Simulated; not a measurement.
**Angle-resolved view of monolayer V2O5**

Wanted: the bands by layer, the work function or ionisation potential, and valence spectra of monolayer V2O5.

Calculated with an electronic-structure code; DFT, PBEsol+U, plane-wave PAW, default files, scalar-relativistic.

### 1. Set-up

The cell holds 14 atoms: 4 V and 10 O. Its edges and angles: a = 6.290 Å, b = 6.597 Å, c = 7.364 Å, α = 77.4°, β = 80.0°, γ = 75.9°.

### 2. The crystal that the slab is cut from

The crystal itself, as given and without relaxation, is the reference for what the surface changes.

input.yaml

```yaml
crystal:
  lattice:
    - [6.2899, 0.0, 0.0]
    - [1.605672, 6.39885, 0.0]
    - [1.276642, 1.340225, 7.127395]
  atoms:
    - { symbol: V, position: [0.319797, 0.163669, 0.607038], spin: 2.0 }
    - { symbol: V, position: [0.680203, 0.836331, 0.392962], spin: 2.0 }
    - { symbol: V, position: [0.836242, 0.284346, 0.437413], spin: 2.0 }
    - { symbol: V, position: [0.163758, 0.715654, 0.562587], spin: 2.0 }
    - { symbol: O, position: [0.714135, 0.54684, 0.474476] }
    - { symbol: O, position: [0.285865, 0.45316, 0.525524] }
    - { symbol: O, position: [0.359425, 0.118165, 0.822328] }
    - { symbol: O, position: [0.640575, 0.881835, 0.177672] }
    - { symbol: O, position: [0.976349, 0.297656, 0.231849] }
    - { symbol: O, position: [0.023651, 0.702344, 0.768151] }
    - { symbol: O, position: [0.619321, 0.126229, 0.46316] }
    - { symbol: O, position: [0.380679, 0.873771, 0.53684] }
    - { symbol: O, position: [0.024931, 0.168723, 0.607399] }
    - { symbol: O, position: [0.975069, 0.831277, 0.392601] }
magnetization:
  spin_polarized: true
kpoints:
  mp_grid: { grid: [4, 4, 4] }
scf:
  occupations: { method: fermi_dirac, width: 0.02 }
  n_extra_bands: 4
hamiltonian:
  xc: pbesol
  pseudopotentials: { kind: paw }
  hubbard:
    projectors: ortho-atomic
    sites: [{ species: V, l: d, u_eff: 3.25 }]
output:
  forces: true
  stress: true
```

The run is started by

```console
> dft run input.yaml --threads 4 --pin off --max-ram 14336MiB --backend cpu --events-out ev --progress --plain --runs-dir out
```

Numbers of over 12 decimals in the logs are rounded to 6 here.

What it wrote:

```text
Warning: the band count 60 (scf.n_extra_bands) hosts the net moment |M| = 8.0000 μB (N_el = 112) but caps the reachable moment at 2·n_bands − N_el = 8.0000 μB, below the 74 bands that the automatic rule leaves for it — a moment growing past the seed, or the majority channel's smearing tail, pins there with fewer empty majority states than that count leaves; raise or omit scf.n_extra_bands unless the cap is intended
scf.n_extra_bands = 4 over 56 filled bands (N_el = 112.0): the run solves 60 bands
Engine: dft, aarch64-unknown-linux-gnu
Pseudopotentials: kind: paw
Pseudopotential: V, paw, valence charge 13, recommended cutoff 420 eV (normal), V.paw
Pseudopotential: O, paw, valence charge 6, recommended cutoff 420 eV (normal), O.paw
Functional definition: PBEsol
  exchange = pbesol_x
  correlation = pbesol_c
Crystal: 14 atoms, lattice volume = 286.864 Å³
Basis set: ecut = 420 eV, 5617 PW (Γ), exchange–correlation on 90×90×100 points (8 copies of the dense FFT grid, shifted against one another)
Bands: 60, of which v1, the nominal top of the filled ones, is band 56 counted from 1 (55 counted from 0)
Symmetry: 2 space group operations
Space group: P-1 (ITA 2), of the structure as read, at distance tolerance 6.6e-5 Å
Magnetic group: BNS 2.4 (UNI 4), of the structure as read, at distance tolerance 6.6e-5 Å
k-points: 36 of 64
Non-local potential: V, projectors of the file, l = 0: 3, l = 1: 2, l = 2: 3, l = 3: 1
Non-local potential: O, projectors of the file, l = 0: 2, l = 1: 2, l = 2: 1
PAW form: soft (Blöchl's): semilocal exchange-correlation on the pseudo side does not see the compensation charge
PAW frozen core: V, regenerated for the run's functional, and the local potential with it (the file was generated under x = pbe(κ = 0.804, μ = 0.219515), c = pbe(β = 0.066725))
PAW frozen core: O, regenerated for the run's functional, and the local potential with it (the file was generated under x = pbe(κ = 0.804, μ = 0.219515), c = pbe(β = 0.066725))
PAW one-centre angular grid: V, 590 points (default); XC on 64 Gauss nodes
PAW one-centre angular grid: O, 110 points (default); XC on 64 Gauss nodes
Initial density: superposition of atomic densities (chi_scale 0.1, normalization cell, long waves kept (reshape's long-wave potential 0.37 eV rms))
Starting moments: Σ|m| = 8 μB on 4 of 14 sites
Initial wavefunctions: pseudopotential atomic-orbital guess
Functional: x = pbesol(κ = 0.804, μ = 0.123457), c = pbesol(β = 0.046)
SCF iter   1: F=—  HF=-17143.194839 eV  |F-HF|=—  |Δ(HF+E_count)|=         —  Δρ=7.89e-2 (↑5.98e-2 ↓7.89e-2)  dr2=5.13e1  dr2_m=5.74e0  M=0.004 μB ∫|m|=7.717 μB  β_m=0.30  ethr=3.10e-3  ⟨swp⟩=3.7  Hψ=15951  notcnv=0
preconditioner: auto → Resta (q_TF=auto, 2.332 Å⁻¹)  ε∞=6.9  [insulator: Δε(μ)=0.160 eV  Ē_g=8.097 eV  σ=0.020 eV  W_gap=0.96  n_scr=56 (ndim 8)  ℏωp=19.6 eV  f_vac=0.335  D(μ)=0.22/eV (n_scr^D=0)  ε∞_Penn≈6.9]
spin=Collinear: Resta preconditioning applied to the charge; magnetization (m = ρ↑ − ρ↓) channel mixes plain (no charge-response kernel on spin).
SCF iter   2: F=—  HF=-17141.651543 eV  |F-HF|=—  |Δ(HF+E_count)|=    1.54e0  Δρ=6.80e-2 (↑6.80e-2 ↓4.52e-2)  dr2=1.53e1  dr2_m=5.07e0  M=0.000 μB ∫|m|=4.526 μB  β_m=0.30  ethr=3.10e-3  ⟨swp⟩=3.0  Hψ=10065  notcnv=0
SCF iter   3: F=—  HF=-17140.694241 eV  |F-HF|=—  |Δ(HF+E_count)|=   9.57e-1  Δρ=3.39e-2 (↑3.11e-2 ↓3.39e-2)  dr2=3.16e0  dr2_m=2.23e0  M=0.000 μB ∫|m|=4.863 μB  β_m=0.30  ethr=3.10e-3  ⟨swp⟩=2.2  Hψ=8531  notcnv=0
SCF iter   4: F=—  HF=-17140.489690 eV  |F-HF|=—  |Δ(HF+E_count)|=   2.05e-1  Δρ=2.69e-2 (↑1.98e-2 ↓2.69e-2)  dr2=1.61e0  dr2_m=1.23e0  M=0.000 μB ∫|m|=4.531 μB  β_m=0.30  ethr=2.82e-3  ⟨swp⟩=2.4  Hψ=7099  notcnv=0
SCF iter   5: F=—  HF=-17140.626527 eV  |F-HF|=—  |Δ(HF+E_count)|=   1.37e-1  Δρ=2.30e-2 (↑2.30e-2 ↓1.54e-2)  dr2=3.81e-1  dr2_m=9.30e-1  M=0.000 μB ∫|m|=3.749 μB  β_m=0.30  ethr=1.44e-3  ⟨swp⟩=2.2  Hψ=6500  notcnv=0
SCF iter   6: F=—  HF=-17140.827746 eV  |F-HF|=—  |Δ(HF+E_count)|=   2.01e-1  Δρ=1.63e-2 (↑1.29e-2 ↓1.63e-2)  dr2=1.90e-1  dr2_m=5.36e-1  M=0.000 μB ∫|m|=3.503 μB  β_m=0.30  ethr=3.40e-4  ⟨swp⟩=2.5  Hψ=7724  notcnv=0
SCF iter   7: F=—  HF=-17140.967201 eV  |F-HF|=—  |Δ(HF+E_count)|=   1.39e-1  Δρ=1.40e-2 (↑9.69e-3 ↓1.40e-2)  dr2=1.13e-1  dr2_m=3.63e-1  M=0.000 μB ∫|m|=3.148 μB  β_m=0.30  ethr=1.70e-4  ⟨swp⟩=2.7  Hψ=6535  notcnv=0
SCF iter   8: F=—  HF=-17141.056345 eV  |F-HF|=—  |Δ(HF+E_count)|=   8.91e-2  Δρ=1.10e-2 (↑1.10e-2 ↓9.68e-3)  dr2=2.49e-2  dr2_m=2.78e-1  M=0.000 μB ∫|m|=2.767 μB  β_m=0.30  ethr=1.01e-4  ⟨swp⟩=2.4  Hψ=5726  notcnv=0
Mixer restart at iter 8: flushing history
spin-set hold released at iteration 8 (site moments contracting): the magnetisation degrees of freedom join the quasi-Newton model from the next iteration; the mixer history was flushed
SCF iter   9: F=—  HF=-17141.126369 eV  |F-HF|=—  |Δ(HF+E_count)|=   7.00e-2  Δρ=8.94e-3 (↑8.44e-3 ↓8.94e-3)  dr2=1.25e-2  dr2_m=1.97e-1  M=0.000 μB ∫|m|=2.500 μB  β_m=0.56  ethr=2.22e-5  ⟨swp⟩=2.3  Hψ=6888  notcnv=0
[...]
SCF iter  18: F=—  HF=-17141.370389 eV  |F-HF|=—  |Δ(HF+E_count)|=   3.57e-7  Δρ=2.51e-5 (↑2.51e-5 ↓2.01e-5)  dr2=5.52e-6  dr2_m=2.33e-7  M=0.000 μB ∫|m|=0.002 μB  β_m=0.66  ethr=5.86e-9  ⟨swp⟩=2.0  Hψ=7200  notcnv=0
SCF iter  19: F=—  HF=-17141.370388 eV  |F-HF|=—  |Δ(HF+E_count)|=   5.05e-7  Δρ=1.70e-5 (↑1.15e-5 ↓1.70e-5)  dr2=1.82e-6  dr2_m=1.53e-7  M=0.000 μB ∫|m|=0.002 μB  β_m=0.64  ethr=4.93e-9  ⟨swp⟩=2.0  Hψ=7113  notcnv=0
SCF iter  20: F=—  HF=-17141.370388 eV  |F-HF|=—  |Δ(HF+E_count)|=   6.87e-8  Δρ=5.57e-6 (↑4.84e-6 ↓5.57e-6)  dr2=1.10e-7  dr2_m=5.95e-8  M=0.000 μB ∫|m|=0.001 μB  β_m=0.82  ethr=1.63e-9  ⟨swp⟩=2.3  Hψ=6366  notcnv=0
iter 21 did not close the SCF: its close was put off for a magnetic moment that had not settled (scf_convergence_deferred on its scf_iter line)
SCF iter  21: F=-17141.370388 eV  HF=-17141.370388 eV  |F-HF|=1.36e-8  |Δ(HF+E_count)|=   3.74e-8  Δρ=2.43e-6 (↑2.43e-6 ↓2.28e-6)  dr2=1.94e-8  dr2_m=1.04e-8  M=0.000 μB ∫|m|=0.000 μB  β_m=0.82  ethr=8.93e-11  ⟨swp⟩=4.0  Hψ=13466  notcnv=0
iter 22 did not close the SCF: its close was put off for a magnetic moment that had not settled (scf_convergence_deferred on its scf_iter line)
SCF iter  22: F=-17141.370388 eV  HF=-17141.370388 eV  |F-HF|=1.31e-10  |Δ(HF+E_count)|=   2.93e-9  Δρ=8.61e-7 (↑7.87e-7 ↓8.61e-7)  dr2=1.01e-9  dr2_m=1.59e-9  M=0.000 μB ∫|m|=0.000 μB  β_m=0.91  ethr=1.73e-11  ⟨swp⟩=1.5  Hψ=12115  notcnv=0
iter 23 did not close the SCF: its close was put off for a magnetic moment that had not settled (scf_convergence_deferred on its scf_iter line)
SCF iter  23: F=-17141.370388 eV  HF=-17141.370388 eV  |F-HF|=1.38e-9  |Δ(HF+E_count)|=   1.72e-9  Δρ=5.70e-7 (↑3.36e-7 ↓5.70e-7)  dr2=1.74e-9  dr2_m=2.36e-10  M=0.000 μB ∫|m|=0.000 μB  β_m=0.95  ethr=1.00e-12  ⟨swp⟩=1.0  Hψ=12481  notcnv=0
SCF iter  24: F=-17141.370388 eV  HF=-17141.370388 eV  |F-HF|=1.34e-9  |Δ(HF+E_count)|=  2.87e-10  Δρ=4.46e-7 (↑3.00e-7 ↓4.46e-7)  dr2=1.53e-9  dr2_m=3.26e-11  M=0.000 μB ∫|m|=0.000 μB  ethr=1.00e-12  ⟨swp⟩=1.0  Hψ=11907  notcnv=0
SCF 1 converged in 24 iterations: F = -17141.370388 eV  dr2 = 1.53e-9
  greatest PAW one-centre occupation: 1.000 electrons in one spin orbital (limit 2), on the V atom at site 3 (counted from 0), in its partial waves of l = 0
WARN: the starting moments were not kept: the SCF closed with an absolute magnetisation of 2.6e-5 μB, where they sum to 8 μB in size (4 sites). That is at most 0.1 of that sum. Measured as dr2_m measures the in/out step, that magnetisation stands 8.4e-11 eV from none, at or under the dr2_threshold of 1.0e-7 eV: it is no larger than a step whose dr2_m would equal this threshold. The system may hold no moment; this SCF [...]
SCF converged after 24 iterations
Magnetization: 0.0000 μB (56.0000 up, 56.0000 down)
Absolute magnetization: 0.0000 μB (∫|ρ↑−ρ↓|, with the PAW one-centre terms)
Spin contamination: 0.0000 ħ² per cell (⟨S²⟩ above its minimum at these occupations)
Per-site moments (μB) at R_I (Å): [(2.9749727621409734e-6, 0.659742), (2.9749727621607257e-6, 0.659742), (6.983063964559639e-7, 0.664202), (6.983063963503985e-7, 0.664202), (-1.1889468522353658e-6, 0.732106), (-1.1889468523439495e-6, 0.732106), (-2.5303591239662135e-6, 0.659742), (-2.530359124021396e-6, 0.659742), (4.2153561153387133e-7, 0.664202), (4.215356114225122e-7, 0.664202), (-6.027341350316272e-7, 0.771969), (-6.027341351533083e-7, 0.771969), (-1.1694752263630338e-6, 0.739520), (-1.1694752263441638e-6, 0.739520)]
Free energy (F): -17141.370388 eV
Harris-Foulkes:  -17141.370388 eV  (|F-HF|=1.34e-9)
Internal energy: -17141.370388 eV  (E = F + TS)
E sigma→0 (E₀):  -17141.370388 eV
Fermi energy:    0.634515 eV
--- Per-component energies (eV) ---
  E_band       = -1928.437426
  E_kinetic    = 3062.276363
  E_local      = -17896.082953  (includes V_loc(G=0)·N_el)
  E_nonlocal   = 281.569970
  E_hartree    = 7655.843800
  E_xc         = -1234.005988
  E_vxc        = -1576.891937  (∫ρ·V_xc dr)
  E_hubbard    = 13.942953  (on-site DFT+U / exact-exchange correction)
  E_vhub       = 6.903004  (the Hubbard potential's part of the band-sum identity)
  E_paw        = -5850.104850  (= ΣΔE_a)
  E_vpaw       = -1117.923325  (= ΣTr[D̂ρ^β])
  E_aug_tail   = 0.024782  (compensation charges beyond the density's cutoff)
  E_ewald      = -3175.786062
  E_core_change = 0.951595  (= ΣΔE_core)
  E_smearing   = -0.000000  (= −TS)
  E_closure    = -0.000000  (closes the sum)
  Σ components = -17141.370388   (vs F -17141.370388, Δ=0.00e0)
--- Forces (eV/Å), atoms counted from 1 ---
  atom   1  V      0.14116243     0.18500004     1.24651976
  atom   2  V     -0.14116243    -0.18500004    -1.24651976
  atom   3  V      0.61273734     0.04712523    -0.85132692
  atom   4  V     -0.61273734    -0.04712523     0.85132692
  atom   5  O      0.17474993    -0.15544494    -0.26610848
  atom   6  O     -0.17474993     0.15544494     0.26610848
  atom   7  O     -0.53934745    -0.01819291    -1.73679507
  atom   8  O      0.53934745     0.01819291     1.73679507
  atom   9  O     -0.76759003     0.18357855     1.57393530
  atom  10  O      0.76759003    -0.18357855    -1.57393530
  atom  11  O      0.12032309     0.02063653     0.07416046
  atom  12  O     -0.12032309    -0.02063653    -0.07416046
  atom  13  O      0.11847208     0.16379797    -0.57174335
  atom  14  O     -0.11847208    -0.16379797     0.57174335
  max |Σ_I F_I| component: 0.00e0 eV/Å
--- Stress (GPa, compression-positive) ---
       -4.974619       0.172550       0.111417
        0.172550      -4.892952      -0.154437
        0.111417      -0.154437      -6.811377
  P = ⅓ Tr σ = -5.5596 GPa (-55.596 kbar)
Occupation matrices written to <dir>
```

Wall time 60 s (4 threads of Arm Neoverse V2, shared host); peak memory 1.6 GiB; 3.9 min of CPU time.

Numbers from this step:

```
free energy         : -17141.3704 eV
Fermi energy        : 0.6345 eV
gap by band count   : 2.399 eV
symmetry operations : 2
pressure            : -5.560 GPa
```

The starting moments died away, so the state found is non-magnetic.

(Continued in part 2 of 6.)

[Logs are printed without paths, hosts, clocks, repeated set-up lines and the standing remarks that a program may print on its own settings, such as how far it seeks lower states.]

[Hosts, paths, dates, database ids (printed as entryN), source tags and the programs' standing remarks are cut or masked in the printed files.]

[Maps of the electrostatic potential energy from the program leave out the sawtooth potential of an applied field or a dipole correction, so their vacuum need not be flat; work functions include it.]
